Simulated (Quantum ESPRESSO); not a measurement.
## E(M) of NdSb

Wanted: E(M) for NdSb from a parallel start.

Main program and level: Quantum ESPRESSO 7.5; PBE; plane waves with SSSP 1.3 efficiency PBE potentials, no spin-orbit coupling.

## 1. Set-up

It takes space group Fm-3m (No. 225, cubic). Conventional cell: a = 6.338 Å, b = 6.338 Å, c = 6.338 Å, α = 90.00°, β = 90.00°, γ = 90.00°. Nearest to Nd lie 6 Sb at 3.17 Å. Sb has 6 Nd at 3.17 Å nearest. Farther neighbours are not listed.

The cell comes from the Crystallography Open Database.

## 2. The free run

File pw.in:

```
&CONTROL
  calculation = 'scf'
  prefix = 'pwscf'
  outdir = './tmp'
  pseudo_dir = './pseudo'
  disk_io = 'nowf'
  tprnfor = .true.
  tstress = .true.
/
&SYSTEM
  ibrav = 0
  celldm(1) = 8
  nat = 2
  ntyp = 2
  ecutwfc = 50
  ecutrho = 400
  nbnd = 23
  occupations = 'smearing'
  smearing = 'fd'
  degauss = 0.00999582
  nspin = 2
  starting_magnetization(1) = 0.2143
  starting_magnetization(2) = 0
/
&ELECTRONS
  conv_thr = 4d-09
  electron_maxstep = 150
  mixing_beta = 0.3
/
ATOMIC_SPECIES
Nd    144.2420 Nd.paw.z_14.atompaw.wentzcovitch.v1.2.upf
Sb    121.7600 sb_pbe_v1.4.uspp.F.UPF
CELL_PARAMETERS alat
   0.0000000000000    0.7485677611174    0.7485677611174
   0.7485677611174    0.0000000000000    0.7485677611174
   0.7485677611174    0.7485677611174    0.0000000000000
ATOMIC_POSITIONS crystal
Nd      0.0000000000    0.0000000000    0.0000000000
Sb      0.5000000000    0.5000000000    0.5000000000
K_POINTS automatic
8 8 8 0 0 0
```

On the command line:

```bash
$ OMP_NUM_THREADS=1 mpirun -n 2 pw.x -nk 2 -in pw.in > pw.out
```

Output:

```text
Program PWSCF v.7.5 starts

     file Nd.paw.z_14.atompaw.wentzcovitch.v1.2.upf: wavefunction(s)  6S 0P 5D 0D 0F renormalized
     Message from routine setup:
     using ibrav=0 with symmetry is DISCOURAGED, use correct ibrav instead

     K-points division:     npool     =       2
     Subspace diagonalization in iterative solution of the eigenvalue problem:

     G-vector sticks info
     --------------------
     sticks:   dense  smooth     PW     G-vecs:    dense   smooth      PW
     Sum        1969     979    301                58071    20395    3383

     Using Slab Decomposition

     bravais-lattice index     =            0
     lattice parameter (alat)  =       8.0000  a.u.
     unit-cell volume          =     429.5298 (a.u.)^3
     number of atoms/cell      =            2
     number of atomic types    =            2
     number of electrons       =        29.00
     number of Kohn-Sham states=           23
     kinetic-energy cutoff     =      50.0000  Ry
     charge density cutoff     =     400.0000  Ry
     scf convergence threshold =      4.0E-09
     mixing beta               =       0.3000
     number of iterations used =            8  plain     mixing
     Exchange-correlation=  SLA  PW   PBX  PBC
                           (   1   4   3   4   0   0   0)

     celldm(1)=   8.000000  celldm(2)=   0.000000  celldm(3)=   0.000000
     celldm(4)=   0.000000  celldm(5)=   0.000000  celldm(6)=   0.000000

     crystal axes: (cart. coord. in units of alat)
               a(1) = (   0.000000   0.748568   0.748568 )
               a(2) = (   0.748568   0.000000   0.748568 )
               a(3) = (   0.748568   0.748568   0.000000 )

     reciprocal axes: (cart. coord. in units 2 pi/alat)
               b(1) = ( -0.667942  0.667942  0.667942 )
               b(2) = (  0.667942 -0.667942  0.667942 )
               b(3) = (  0.667942  0.667942 -0.667942 )

     PseudoPot. # 1 for Nd read from file:
     Nd.paw.z_14.atompaw.wentzcovitch.v1.2.upf
     Pseudo is Projector augmented-wave + core cor, Zval = 14.0
     Generated using ATOMPAW code
     Shape of augmentation charge: BESSEL
     Using radial grid of 1105 points,  8 beta functions with:
                l(1) =   0
                l(2) =   0
                l(3) =   1
                l(4) =   1
                l(5) =   2
                l(6) =   2
                l(7) =   3
                l(8) =   3
     Q(r) pseudized with 0 coefficients

     PseudoPot. # 2 for Sb read from file:
     sb_pbe_v1.4.uspp.F.UPF
     Pseudo is Ultrasoft + core correction, Zval = 15.0
     Generated by new atomic code, or converted to UPF format
     Using radial grid of  891 points,  6 beta functions with:
                l(1) =   0
                l(2) =   0
                l(3) =   1
                l(4) =   1
                l(5) =   2
                l(6) =   2
     Q(r) pseudized with  8 coefficients,  rinner =    1.350   1.350   1.350
                                                       1.350   1.350

     atomic species   valence    mass     pseudopotential
     Nd               14.00   144.24200     Nd( 1.00)
     Sb               15.00   121.76000     Sb( 1.00)

     Starting magnetic structure
     atomic species   magnetization
     Nd              0.214
     Sb              0.000

     48 Sym. Ops., with inversion, found

   Cartesian axes

     site n.     atom                  positions (alat units)
         1        Nd     tau(   1) = (   0.0000000   0.0000000   0.0000000  )
         2        Sb     tau(   2) = (   0.7485678   0.7485678   0.7485678  )

     number of k points=    29  Fermi-Dirac smearing, width (Ry)=  0.0100
                       cart. coord. in units 2pi/alat
        k(    1) = (   0.0000000   0.0000000   0.0000000), wk =   0.0019531
        k(    2) = (   0.0834928   0.0834928  -0.0834928), wk =   0.0156250
        k(    3) = (   0.1669856   0.1669856  -0.1669856), wk =   0.0156250
        k(    4) = (   0.2504783   0.2504783  -0.2504783), wk =   0.0156250
        k(    5) = (  -0.3339711  -0.3339711   0.3339711), wk =   0.0078125
        [... 24 further k-points ...]

     Dense  grid:    58071 G-vectors     FFT dimensions: (  54,  54,  54)

     Smooth grid:    20395 G-vectors     FFT dimensions: (  40,  40,  40)

     Check: negative core charge=   -0.000001
     Generating pointlists ...
     new r_m :   0.3088 (alat units)  2.4703 (a.u.) for type    1
     new r_m :   0.3088 (alat units)  2.4703 (a.u.) for type    2

     Initial potential from superposition of free atoms

     starting charge      27.9938, renormalised to      29.0000
     Starting wfcs are   41 randomized atomic wfcs
     Checking if some PAW data can be deallocated...

     Self-consistent Calculation

     iteration #  1     ecut=    50.00 Ry     beta= 0.30
     Davidson diagonalization with overlap
     ethr =  1.00E-02,  avg # of iterations =  2.0

     total energy              =    -722.09508772 Ry
     estimated scf accuracy    <       1.13602550 Ry

     total magnetization       =     2.38 Bohr mag/cell
     absolute magnetization    =     2.52 Bohr mag/cell

     iteration #  2     ecut=    50.00 Ry     beta= 0.30
     Davidson diagonalization with overlap
     ethr =  3.92E-03,  avg # of iterations =  2.3

     total energy              =    -721.30017855 Ry
     estimated scf accuracy    <      15.61826087 Ry

     total magnetization       =     5.72 Bohr mag/cell
     absolute magnetization    =     5.72 Bohr mag/cell

     iteration #  3     ecut=    50.00 Ry     beta= 0.30
     Davidson diagonalization with overlap
     ethr =  3.92E-03,  avg # of iterations =  2.1

     total energy              =    -722.47120859 Ry
     estimated scf accuracy    <       0.33729619 Ry

     total magnetization       =     2.80 Bohr mag/cell
     absolute magnetization    =     2.94 Bohr mag/cell

     [... further iterations left out ...]

     iteration # 16     ecut=    50.00 Ry     beta= 0.30
     Davidson diagonalization with overlap
     ethr =  4.51E-08,  avg # of iterations =  1.8

     total energy              =    -722.49866907 Ry
     estimated scf accuracy    <       0.00000015 Ry

     total magnetization       =     3.13 Bohr mag/cell
     absolute magnetization    =     3.39 Bohr mag/cell

     iteration # 17     ecut=    50.00 Ry     beta= 0.30
     Davidson diagonalization with overlap
     ethr =  5.21E-10,  avg # of iterations =  4.9

     total energy              =    -722.49866917 Ry
     estimated scf accuracy    <       0.00000001 Ry

     total magnetization       =     3.13 Bohr mag/cell
     absolute magnetization    =     3.39 Bohr mag/cell

     iteration # 18     ecut=    50.00 Ry     beta= 0.30
     Davidson diagonalization with overlap
     ethr =  3.72E-11,  avg # of iterations =  3.8

     total energy              =    -722.49866917 Ry
     estimated scf accuracy    <          5.0E-09 Ry

     total magnetization       =     3.13 Bohr mag/cell
     absolute magnetization    =     3.39 Bohr mag/cell

     iteration # 19     ecut=    50.00 Ry     beta= 0.30
     Davidson diagonalization with overlap
     ethr =  1.74E-11,  avg # of iterations =  3.5

     Magnetic moment per site  (integrated on atomic sphere of radius R)
     atom   1 (R=0.309)  charge= 11.6565  magn=  3.1892
     atom   2 (R=0.309)  charge= 13.5206  magn= -0.1035

     End of self-consistent calculation

     [... lines left out ...]
     the Fermi energy is    10.3395 ev

!    total energy              =    -722.49866918 Ry
     estimated scf accuracy    <          3.8E-09 Ry
     smearing contrib. (-TS)   =      -0.04544458 Ry
     internal energy E=F+TS    =    -722.45322460 Ry

     The total energy is F=E-TS. E is the sum of the following terms:
     one-electron contribution =    -110.19157986 Ry
     hartree contribution      =      75.11479508 Ry
     xc contribution           =     -58.29696695 Ry
     ewald contribution        =    -199.37362962 Ry
     one-center paw contrib.   =    -429.70584325 Ry

     total magnetization       =     3.13 Bohr mag/cell
     absolute magnetization    =     3.39 Bohr mag/cell

     convergence has been achieved in  19 iterations

     Forces acting on atoms (cartesian axes, Ry/au):

     atom    1 type  1   force =     0.00000000    0.00000000    0.00000000
     atom    2 type  2   force =     0.00000000   -0.00000000    0.00000000

     Total force =     0.000000     Total SCF correction =     0.000000

     Computing stress (Cartesian axis) and pressure

          total   stress  (Ry/bohr**3)                   (kbar)     P=       17.48
   0.00011881   0.00000000  -0.00000000           17.48        0.00       -0.00
  -0.00000000   0.00011881  -0.00000000           -0.00       17.48       -0.00
  -0.00000000  -0.00000000   0.00011881           -0.00       -0.00       17.48

=------------------------------------------------------------------------------=
   JOB DONE.
=------------------------------------------------------------------------------=
```

The job ended after 64 s (2 MPI ranks of AMD EPYC 9R45, shared host; peak memory 0.75 GiB; 2.1 min of CPU time).

Spin moment in the atom's sphere by atom:

```
atom  spin moment in the atom's sphere (μB)
 Nd1                                   3.19
 Sb2                                  -0.10
```

Read from the output:

```
smearing term TS       : 0.6183 eV
pressure               : 1.748 GPa
magnetization          : 3.133 μB
absolute magnetization : 3.388 μB
final state            : ferromagnetic
```

## 3. Moment fixed at 0 μB

The two spin channels are filled to separate Fermi energies, so that the total moment meets the target. Half of the up one less the down one is the slope dE/dM.

Changes to pw.in since step 2:

```diff
@@ -16,3 +16,3 @@
   ecutrho = 400
-  nbnd = 23
+  nbnd = 24
   occupations = 'smearing'
@@ -21,4 +21,5 @@
   nspin = 2
-  starting_magnetization(1) = 0.2143
+  starting_magnetization(1) = 0.0107
   starting_magnetization(2) = 0
+  tot_magnetization = 0
 /
```

Output:

```text
     [... lines left out ...]
Program PWSCF v.7.5 starts
     [... lines left out ...]
     number of atoms/cell      =            2
     [... lines left out ...]
     number of electrons       =        29.00 (up:  14.50, down:  14.50)
     number of Kohn-Sham states=           24
     kinetic-energy cutoff     =      50.0000  Ry
     charge density cutoff     =     400.0000  Ry
     scf convergence threshold =      4.0E-09
     [... lines left out ...]
     48 Sym. Ops., with inversion, found
     [... lines left out ...]
     number of k points=    29  Fermi-Dirac smearing, width (Ry)=  0.0100
     [... lines left out ...]
     iteration # 20     ecut=    50.00 Ry     beta= 0.30
     [... lines left out ...]
     Magnetic moment per site  (integrated on atomic sphere of radius R)
     atom   1 (R=0.309)  charge= 11.6331  magn= -0.0000
     atom   2 (R=0.309)  charge= 13.5135  magn=  0.0000
     [... lines left out ...]
     the spin up/dw Fermi energies are    10.5773   10.5773 ev
!    total energy              =    -722.40715849 Ry
     estimated scf accuracy    <          4.1E-10 Ry
     smearing contrib. (-TS)   =      -0.06810884 Ry
     [... lines left out ...]
     total magnetization       =     0.00 Bohr mag/cell
     absolute magnetization    =     0.00 Bohr mag/cell
     convergence has been achieved in  20 iterations
     [... lines left out ...]
     Total force =     0.000000     Total SCF correction =     0.000000
     [... lines left out ...]
          total   stress  (Ry/bohr**3)                   (kbar)     P=       -0.37
     [... lines left out ...]
```

Wall time 71 s (2 MPI ranks); peak memory 0.75 GiB; 2.4 min of CPU time.

Read from the output:

- magnetization: 0 μB
- absolute magnetization: 0 μB
- half the difference of the two Fermi energies: 0 meV
- largest moment: 0 μB

## 4. Moment fixed at 0.529 μB

Changes to pw.in since step 3:

```diff
@@ -21,5 +21,5 @@
   nspin = 2
-  starting_magnetization(1) = 0.0107
+  starting_magnetization(1) = 0.0378
   starting_magnetization(2) = 0
-  tot_magnetization = 0
+  tot_magnetization = 0.529
 /
```

Output:

```text
     [... lines left out ...]
Program PWSCF v.7.5 starts
     [... lines left out ...]
     number of atoms/cell      =            2
     [... lines left out ...]
     number of electrons       =        29.00 (up:  14.76, down:  14.24)
     number of Kohn-Sham states=           24
     kinetic-energy cutoff     =      50.0000  Ry
     charge density cutoff     =     400.0000  Ry
     scf convergence threshold =      4.0E-09
     [... lines left out ...]
     48 Sym. Ops., with inversion, found
     [... lines left out ...]
     number of k points=    29  Fermi-Dirac smearing, width (Ry)=  0.0100
     [... lines left out ...]
     iteration # 21     ecut=    50.00 Ry     beta= 0.30
     [... lines left out ...]
     Magnetic moment per site  (integrated on atomic sphere of radius R)
     atom   1 (R=0.309)  charge= 11.6336  magn=  0.6258
     atom   2 (R=0.309)  charge= 13.5129  magn= -0.0441
     [... lines left out ...]
     the spin up/dw Fermi energies are    10.4109   10.7647 ev
!    total energy              =    -722.41060365 Ry
     estimated scf accuracy    <          2.1E-09 Ry
     smearing contrib. (-TS)   =      -0.06721404 Ry
     [... lines left out ...]
     total magnetization       =     0.53 Bohr mag/cell
     absolute magnetization    =     0.72 Bohr mag/cell
     convergence has been achieved in  21 iterations
     [... lines left out ...]
     Total force =     0.000000     Total SCF correction =     0.000000
     [... lines left out ...]
          total   stress  (Ry/bohr**3)                   (kbar)     P=       -0.30
     [... lines left out ...]
```

Run time: 74 s. Hardware: 2 MPI ranks; peak memory 0.74 GiB; 2.5 min of CPU time.

Spin moment in the atom's sphere by atom:

```
atom  spin moment in the atom's sphere (μB)
 Nd1                                  0.626
 Sb2                                 -0.044
```

This step gave:

```
magnetization                                 : 0.529 μB
absolute magnetization                        : 0.724 μB
half the difference of the two Fermi energies : -176.9 meV
```

## 5. Moment fixed at 1.058 μB

Changes to pw.in since step 4:

```diff
@@ -21,5 +21,5 @@
   nspin = 2
-  starting_magnetization(1) = 0.0378
+  starting_magnetization(1) = 0.0756
   starting_magnetization(2) = 0
-  tot_magnetization = 0.529
+  tot_magnetization = 1.058
 /
```

Output:

```text
     [... lines left out ...]
Program PWSCF v.7.5 starts
     [... lines left out ...]
     number of atoms/cell      =            2
     [... lines left out ...]
     number of electrons       =        29.00 (up:  15.03, down:  13.97)
     number of Kohn-Sham states=           24
     kinetic-energy cutoff     =      50.0000  Ry
     charge density cutoff     =     400.0000  Ry
     scf convergence threshold =      4.0E-09
     [... lines left out ...]
     48 Sym. Ops., with inversion, found
     [... lines left out ...]
     number of k points=    29  Fermi-Dirac smearing, width (Ry)=  0.0100
     [... lines left out ...]
     iteration # 29     ecut=    50.00 Ry     beta= 0.30
     [... lines left out ...]
     Magnetic moment per site  (integrated on atomic sphere of radius R)
     atom   1 (R=0.309)  charge= 11.6347  magn=  1.2508
     atom   2 (R=0.309)  charge= 13.5112  magn= -0.0883
     [... lines left out ...]
     the spin up/dw Fermi energies are    10.2668   10.9650 ev
!    total energy              =    -722.42085488 Ry
     estimated scf accuracy    <          9.2E-10 Ry
     smearing contrib. (-TS)   =      -0.06444692 Ry
     [... lines left out ...]
     total magnetization       =     1.06 Bohr mag/cell
     absolute magnetization    =     1.45 Bohr mag/cell
     convergence has been achieved in  29 iterations
     [... lines left out ...]
     Total force =     0.000000     Total SCF correction =     0.000000
     [... lines left out ...]
          total   stress  (Ry/bohr**3)                   (kbar)     P=        0.27
     [... lines left out ...]
```

Wall time 1.7 min (2 MPI ranks); peak memory 0.75 GiB; 3.3 min of CPU time.

Numbers from this step:

```
magnetization                                 : 1.058 μB
absolute magnetization                        : 1.447 μB
half the difference of the two Fermi energies : -349.1 meV
largest moment                                : 1.251 μB
```

## 6. The curve

The runs not shown differ in the target, the start and the number of states alone. The point at 3.13 μB is the free run, entered with slope zero.

Table of energy over the lowest by total spin moment:

```
total spin moment (μB a cell)  energy over the lowest (meV a cell)
                         0.00                                 1245
                         0.53                                 1198
                         1.06                                 1059
                         1.59                                  827
                         2.12                                  524
                         2.64                                  179
                         3.13                                    0
                         3.17                                0.831
                         3.70                                  132
                         4.23                                  449
```

Table of dE/dM by total spin moment:

```
total spin moment (μB a cell)  dE/dM (meV/μB)
                         0.00          0.0123
                         0.53            -177
                         1.06            -349
                         1.59            -496
                         2.12            -636
                         2.64            -619
                         3.13               0
                         3.17            41.0
                         3.70             435
                         4.23             752
```

Table of largest site moment by total spin moment:

```
total spin moment (μB a cell)  largest site moment (μB)
                         0.00                    1.3e-5
                         0.53                     0.626
                         1.06                      1.25
                         1.59                      1.85
                         2.12                      2.46
                         2.64                      2.96
                         3.13                      3.19
                         3.17                      3.20
                         3.70                      3.36
                         4.23                      3.51
```

## 7. Outcome

```
moment of the free run                              : 3.13 μB a cell
energy at zero total moment                         : 1245 meV a cell over the lowest
ΔE/ΔM² from the lowest point to 3.70 and to 2.64 μB : 410 and 749 meV/μB²
```

**Reading.** At zero total moment the site moments vanish, so the 1245 meV a cell is the energy of forming them. The points show one minimum alone. The cell holds one seeded atom, so opposed orders, which may lie lower, cannot form in it. Open 4f shells have many stationary orbital fillings, so the state need not be the lowest, and spin-only moments miss the orbital part. Without a U the 4f states are treated as itinerant, which they seldom are. Energies are free energies at an electronic temperature of 1580 K, which lowers moments and differences where the moments are itinerant.

[Logs and program files are shortened in this print: banners, set-up blocks, solver, clock and traceback lines can be left out without a mark of their own.]

[Logs are printed without paths, hosts, clocks, repeated set-up lines and the standing remarks that a program may print on its own settings, such as how far it seeks lower states.]

[Hosts, paths, dates, database ids (printed as entryN), source tags and the programs' standing remarks are cut or masked in the printed files.]

[Where a cell is said to come from a database of computed structures, the database is the Materials Project.]
